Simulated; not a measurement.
# H4C2SeSO2 (Pc): the dielectric response by several routes, part 2 of 2

Aim: the electronic dielectric constant of H4C2SeSO2 (Pc) by perturbation theory, a sum over states and the RPA step of G0W0.

Linear response on PBE, plane waves, PAW. Known limits of the many-body steps: not at the basis limit; no spin-orbit coupling.

So far. Step 2 (Response to a homogeneous field): One over ε∞ averages 0.34, above the quarter of exact exchange in PBE0, which should therefore fall short.

### Step 3. Independent-particle spectrum

The independent-particle spectrum shows where the oscillator strength lies, before excitons and local fields.

This step: independent-particle optics on PBE, plane waves, PAW; PAW set soft_1.

File input.yaml:

```yaml
crystal:
  lattice:
    - [5.6201, 0.0, 0.0]
    - [0.0, 5.429, 0.0]
    - [-4.1064155037, 0.0, 7.782155437]
  atoms:
    - { symbol: H, position: [0.9903275064, 0.7473635647, 0.4660418871] }
    - { symbol: H, position: [0.9903275064, 0.2526364353, 0.9660418871] }
    - { symbol: H, position: [0.9526666536, 0.4949916995, 0.3188623577] }
    - { symbol: H, position: [0.9526666536, 0.5050083005, 0.8188623577] }
    - { symbol: H, position: [0.3242621606, 0.9254302466, -0.0008390993] }
    - { symbol: H, position: [0.3242621606, 0.0745697534, 0.4991609007] }
    - { symbol: H, position: [0.4578783155, 0.1133202744, 0.1941292844] }
    - { symbol: H, position: [0.4578783155, 0.8866797256, 0.6941292844] }
    - { symbol: C, position: [0.8719629278, 0.6686019466, 0.3380623345] }
    - { symbol: C, position: [0.8719629278, 0.3313980534, 0.8380623345] }
    - { symbol: C, position: [0.4713629967, 0.9401030733, 0.1349322238] }
    - { symbol: C, position: [0.4713629967, 0.0598969267, 0.6349322238] }
    - { symbol: Se, position: [0.4847737869, 0.6468803937, 0.274117174] }
    - { symbol: Se, position: [0.4847737869, 0.3531196063, 0.774117174] }
    - { symbol: S, position: [0.8080090367, 0.8871242417, 0.1698405285] }
    - { symbol: S, position: [0.8080090367, 0.1128757583, 0.6698405285] }
    - { symbol: O, position: [0.9794800703, 0.1049310127, 0.2322299963] }
    - { symbol: O, position: [0.9794800703, 0.8950689873, 0.7322299963] }
    - { symbol: O, position: [0.8018265455, 0.7599013105, 0.0217933131] }
    - { symbol: O, position: [0.8018265455, 0.2400986895, 0.5217933131] }
kpoints:
  mp_grid: { grid: [6, 4, 4] }
hamiltonian:
  xc: pbe
  pseudopotentials: { kind: paw, paw: { folder: soft_1 } }
scf:
  occupations: { method: fixed }
  n_extra_bands: 162
output:
  optics: { e_range: [0, 25], de: 0.1, sigma: 0.2 }
```

Command:

```console
> dft run input.yaml --threads 2 --pin off --max-ram 92160MiB --backend cuda --events-out ev --progress --plain --runs-dir out --devices 1 --max-vram 13GiB
```

Numbers of over 12 decimals in the logs are rounded to 6 here.

Output:

```text
[...]
GPUs: using 1 of 1 available (devices: 1).
[...]
GPU FFT provider: cuFFT
GPU libraries: cuBLAS 13.8.2, cuFFT 12.4.0, cuSOLVER 12.3.4
Crystal: 20 atoms, lattice volume = 237.445 Å³
Basis set: ecut = 420 eV, 4629 PW (Γ)
Bands: 208, of which v1, the nominal top of the filled ones, is band 46 counted from 1 (45 counted from 0)
Symmetry: 2 space group operations
[...]
k-points: 42 of 96 (time reversal used)
[...]
GPU buffer pool allocated for 96000 grid points (all kernels)
[...]
SCF iter   1: F=—  HF=-16149.983898 eV  |F-HF|=—  |Δ(HF+E_count)|=         —  Δρ=1.12e-1  dr2=3.67e1  ethr=3.10e-3  ⟨swp⟩=4.5  Hψ=31349  notcnv=0  defer=6596
[...]
SCF iter  15: F=-16138.449002 eV  HF=-16138.449002 eV  |F-HF|=3.64e-12  |Δ(HF+E_count)|=  3.64e-12  Δρ=3.36e-8  dr2=2.40e-12  ethr=1.00e-12  ⟨swp⟩=2.0  Hψ=10836  notcnv=0
SCF 1 converged in 15 iterations: F = -16138.449002 eV  dr2 = 2.40e-12
[...]
Optics k sum: 0 of 42 k-points
Optics k sum: 3 of 42 k-points
[...]
Optics k sum: 42 of 42 k-points
[...]
SCF converged after 15 iterations
Free energy (F): -16138.449002 eV
[...]
Internal energy: -16138.449002 eV  (E = F + TS)
E sigma→0 (E₀):  -16138.449002 eV
Fermi energy:    2.908230 eV
[...]
--- Band table (eV; the first three rows and the last of 42) ---
  k-point 0: bands = [... 42 lower, 0.8836, 0.9296, 2.2945, 2.3479, 6.5917, 6.8525, 7.3980, 7.4753, ... 158 higher]
  k-point 1: bands = [... 42 lower, 0.8725, 0.9129, 2.3226, 2.3560, 6.5750, 6.7383, 7.4140, 7.4567, ... 158 higher]
  k-point 2: bands = [... 42 lower, 0.8758, 0.8758, 2.3574, 2.3574, 6.5989, 6.5989, 7.4324, 7.4324, ... 158 higher]
  k-point 41: bands = [... 42 lower, 0.7024, 0.7024, 2.6526, 2.6526, 6.1249, 6.1249, 6.8594, 6.8594, ... 158 higher]
```

It took 85 s on 1 × NVIDIA H100 80GB HBM3 (shared by 6 runs) with 2 threads of AMD EPYC 7R13 (Zen 3), shared host; peak memory 4.6 GiB; 1.7 min of CPU time.

Numbers from this step:

```
ε∞ without local fields (xx, yy, zz)                                   : 3.788, 3.574, 3.346
electrons in the f-sum (xx, yy, zz)                                    : 59.88, 60.80, 60.65
bands in the explicit sum (the static value is completed to all bands) : 208
```

The sum gives ε∞ = 3.79, 3.57 and 3.35 without local fields.

The ε₂ has structure finer than the step of the table below, so its rows give means over 0.5 eV, whole bins alone (the curve runs from 0 to 25 eV). Peaks (eV: height): xx 5.80: 5.93, 8.30: 5.46, 10.60: 3.93; yy 6.30: 3.69, 7.80: 5.17, 10.70: 3.64; zz 5.90: 2.18, 7.70: 3.93, 9.20: 4.40, 11.00: 4.01.

Independent particles, no local fields, Gaussian width 0.2 eV. The ε₂ by photon energy; means over each step:

```csv
photon energy (eV),xx,yy,zz
2.5,1.1e-5,0,0
3.0,0.0222,0.00198,0.00583
3.5,0.274,0.127,0.218
4.0,0.406,0.647,0.701
4.5,0.348,0.703,0.695
5.0,0.694,0.520,0.391
5.5,3.60,2.10,1.39
6.0,5.03,3.16,2.06
6.5,3.33,3.13,1.78
7.0,4.40,2.51,1.56
7.5,4.89,4.32,3.29
8.0,4.73,4.49,3.70
8.5,5.00,3.76,2.85
9.0,3.46,3.75,3.87
9.5,2.86,3.42,3.72
10.0,3.71,2.91,3.18
10.5,3.86,3.21,3.44
11.0,3.38,3.26,3.92
11.5,2.78,3.07,3.19
12.0,2.05,2.89,2.78
12.5,2.02,2.96,2.91
13.0,1.95,3.26,2.84
13.5,1.87,2.79,3.04
14.0,1.74,2.37,2.95
14.5,1.83,2.07,2.46
15.0,1.52,1.62,2.15
15.5,1.20,1.49,1.79
16.0,1.21,1.45,1.43
16.5,1.09,1.38,1.32
17.0,0.998,1.21,1.21
17.5,0.926,1.03,1.10
18.0,0.737,0.824,0.873
18.5,0.633,0.736,0.783
19.0,0.648,0.731,0.721
19.5,0.607,0.616,0.661
20.0,0.541,0.558,0.585
20.5,0.482,0.503,0.529
21.0,0.486,0.503,0.511
21.5,0.504,0.488,0.484
22.0,0.456,0.435,0.438
22.5,0.418,0.399,0.386
23.0,0.387,0.353,0.350
23.5,0.361,0.340,0.350
24.0,0.348,0.334,0.332
24.5,0.330,0.309,0.309
```

Independent particles, no local fields, Gaussian width 0.2 eV. Table of loss function by photon energy; read off at these points:

| photon energy (eV) | xx | yy | zz |
| --- | --- | --- | --- |
| 2.0 | 0 | 0 | 0 |
| 3.0 | 3.7e-4 | 1.4e-5 | 9.2e-5 |
| 4.0 | 0.0190 | 0.0309 | 0.0417 |
| 5.0 | 0.0162 | 0.0143 | 0.0191 |
| 6.0 | 0.131 | 0.0870 | 0.102 |
| 7.0 | 0.111 | 0.0947 | 0.0610 |
| 8.0 | 0.159 | 0.181 | 0.157 |
| 9.0 | 0.286 | 0.214 | 0.141 |
| 10.0 | 0.232 | 0.294 | 0.241 |
| 11.0 | 0.295 | 0.286 | 0.227 |
| 12.0 | 0.488 | 0.333 | 0.333 |
| 13.0 | 0.517 | 0.292 | 0.325 |
| 14.0 | 0.584 | 0.421 | 0.338 |
| 15.0 | 0.625 | 0.589 | 0.445 |
| 16.0 | 0.815 | 0.689 | 0.648 |
| 17.0 | 0.999 | 0.785 | 0.795 |
| 18.0 | 1.37 | 1.13 | 1.07 |
| 18.5 | 1.58 | 1.37 | 1.27 |
| 19.0 | 1.42 | 1.33 | 1.38 |
| 20.0 | 1.64 | 1.76 | 1.70 |
| 20.2 | 1.68 | 1.84 | 1.78 |
| 20.3 | 1.66 | 1.85 | 1.79 |
| 21.0 | 1.37 | 1.68 | 1.75 |
| 22.0 | 1.43 | 1.81 | 1.83 |
| 22.4 | 1.43 | 1.72 | 1.86 |
| 23.0 | 1.33 | 1.60 | 1.56 |
| 24.0 | 1.13 | 1.28 | 1.34 |
| 25.0 | 0.939 | 1.04 | 1.05 |

### Step 4. RPA screening from the G0W0 run

G0W0 replaces the xc potential by the self-energy, built once from these orbitals. Only a window of levels is corrected, while the sums run over the empty bands that the input names. This step takes PAW set soft_1 files.

This step: G0W0 on PBE, plane waves, PAW; PAW set soft_1.

input.yaml, as its differences from that of step 3:

```diff
@@ -27,3 +27,3 @@
 kpoints:
-  mp_grid: { grid: [6, 4, 4] }
+  mp_grid: { grid: [4, 4, 2] }
 hamiltonian:
@@ -33,4 +33,7 @@
   occupations: { method: fixed }
-  n_extra_bands: 162
-output:
-  optics: { e_range: [0, 25], de: 0.1, sigma: 0.2 }
+gw:
+  n_empty_bands: 1091
+  ecut_chi: 160.0
+  qp_bands: [v4, c4]
+  qp_kpoints: band_edges
+  screening: { model: contour_deformation }
```

Output:

```text
GPUs: using 1 of 1 available (devices: 1).
[...]
GPU FFT provider: cuFFT
GPU libraries: cuBLAS 13.8.2, cuFFT 12.4.0, cuSOLVER 12.3.4
Crystal: 20 atoms, lattice volume = 237.445 Å³
Basis set: ecut = 420 eV, 4629 PW (Γ)
Bands: 66, of which v1, the nominal top of the filled ones, is band 46 counted from 1 (45 counted from 0)
Symmetry: 2 space group operations
[...]
k-points: 18 of 32 (time reversal used)
[...]
0    50      7.4753    -8.5315    -4.4024   -14.1484  0.8094     8.7096     8.6897  root
[...]
17    47      6.1250    -9.2865    -3.6531   -14.0166  0.8143     7.2133     7.2020  root
    17    48      6.1250    -9.2865    -3.6531   -14.0166  0.8143     7.2133     7.2020  root
    17    49      6.8595    -9.0584    -4.0497   -14.2674  0.8113     8.0339     8.0188  root
    17    50      6.8595    -9.0584    -4.0497   -14.2674  0.8113     8.0339     8.0188  root
[key lines of the parts left out:]
SCF converged after 11 iterations
Free energy (F): -16138.448997 eV
Fermi energy:    2.908312 eV
```

Elapsed: 3 min, on 1 × NVIDIA H100 80GB HBM3 (shared by 6 runs) with 2 threads; peak memory 6.3 GiB.

Numbers from this step:

```yaml
bands_summed: 1137
rpa_eps_infinity_on_this_mesh_eigenvalues: 2.633, 2.778, 3.005
plane_waves_in_the_screening_matrix: 1083
g0w0_gap_on_the_mesh: 5.679 eV
k_of_the_valence_top: -0.5, -0.5, 0
k_of_the_conduction_bottom: -0.5, 0, 0
starting_gap_on_the_mesh: 2.989 eV
least_direct_g0w0_gap_on_the_computed_points: 5.954 eV
```

The gap on the mesh goes from 2.99 eV to 5.68 eV, a correction of +2.69 eV. Between the two edge states, bare exchange in place of the xc potential would open the gap by 7.97 eV, and correlation takes back 5.28 eV.

Mean over the mesh in bins of 0.25 1/Å. Table of static inverse dielectric function, diagonal by length of q+G:

length of q+G (Å⁻¹), static inverse dielectric function, diagonal and a bar from the least value:
```
     0.30      0.376 
     0.49      0.393 #
     0.76      0.436 ###
     1.24      0.537 ########
     1.51      0.601 ###########
     1.76      0.658 ##############
     2.00      0.705 ################
     2.25      0.748 ##################
     2.75      0.814 ######################
     3.00      0.840 #######################
     3.25      0.863 ########################
     3.50      0.882 #########################
     3.75      0.898 ##########################
     4.00      0.912 ##########################
     4.50      0.935 ############################
     4.75      0.945 ############################
     5.00      0.954 ############################
     5.25      0.961 #############################
     5.50      0.967 #############################
     6.00      0.978 ##############################
     6.25      0.982 ##############################
     6.43      0.985 ##############################
```

### Step 5. The values together

Times are wall times on 1 × NVIDIA H100 80GB HBM3 (shared by 6 runs) with 2 threads of AMD EPYC 7R13 (Zen 3), shared host, good to a factor of about two.

```
                                          method                           mesh  ε∞, low  middle  high  mean   time
perturbation theory (local fields and xc kernel)  4×4×4 (response on 64 points)     2.81    2.96  3.21  2.99   62 s
               sum over states (no local fields)                          6×4×4     3.35    3.57  3.79  3.57   85 s
           RPA with local fields, on the GW mesh                          4×4×2     2.63    2.78  3.00  2.81  3 min
```

### Step 6. Outcome

```
perturbation theory (local fields and xc kernel) : 2.81, 2.96, 3.21
sum over states (no local fields)                : 3.35, 3.57, 3.79
RPA with local fields, on the GW mesh            : 2.63, 2.78, 3.00
```

In words: Mean Born effective charge: H1 0.11, H3 0.15, H5 0.16, H7 0.12, C9 -0.25, C11 -0.28 e. Distinct peaks of the ε₂ (xx) stand at 5.8, 8.3 and 10.6 eV; the one at 5.8 eV is strongest. The loss function (xx) has its highest peak at 20.2 eV. The sum without local fields gives 3.57 in the mean against 2.99 by perturbation theory; local fields lower ε∞ and the xc kernel gives part of it back, though the sum also carries the error of its own mesh. The RPA values on the 4×4×2 mesh average 0.94 times those of perturbation theory (means 2.81 and 2.99). Without the xc kernel RPA should lie a little lower, as the mean does. PBE usually puts the gap too low, which tends to raise ε∞. Ions are clamped, so the lattice part of the static constant is not in these numbers.

[Paths, hosts, dates, memory and timing lines, banners, echoed tables and standing remarks are left out of the program output.]

[Logs are printed without paths, hosts, clocks, repeated set-up lines and the standing remarks that a program may print on its own settings, such as how far it seeks lower states.]

[Runs of the session that timed out or met a known fault of the program may be left out.]

[Cells called generated may have been cut or substituted from an entry of the Crystallography Open Database or the Materials Project.]

[Hosts, paths, dates, database ids (printed as entryN), source tags and the programs' standing remarks are cut or masked in the printed files.]
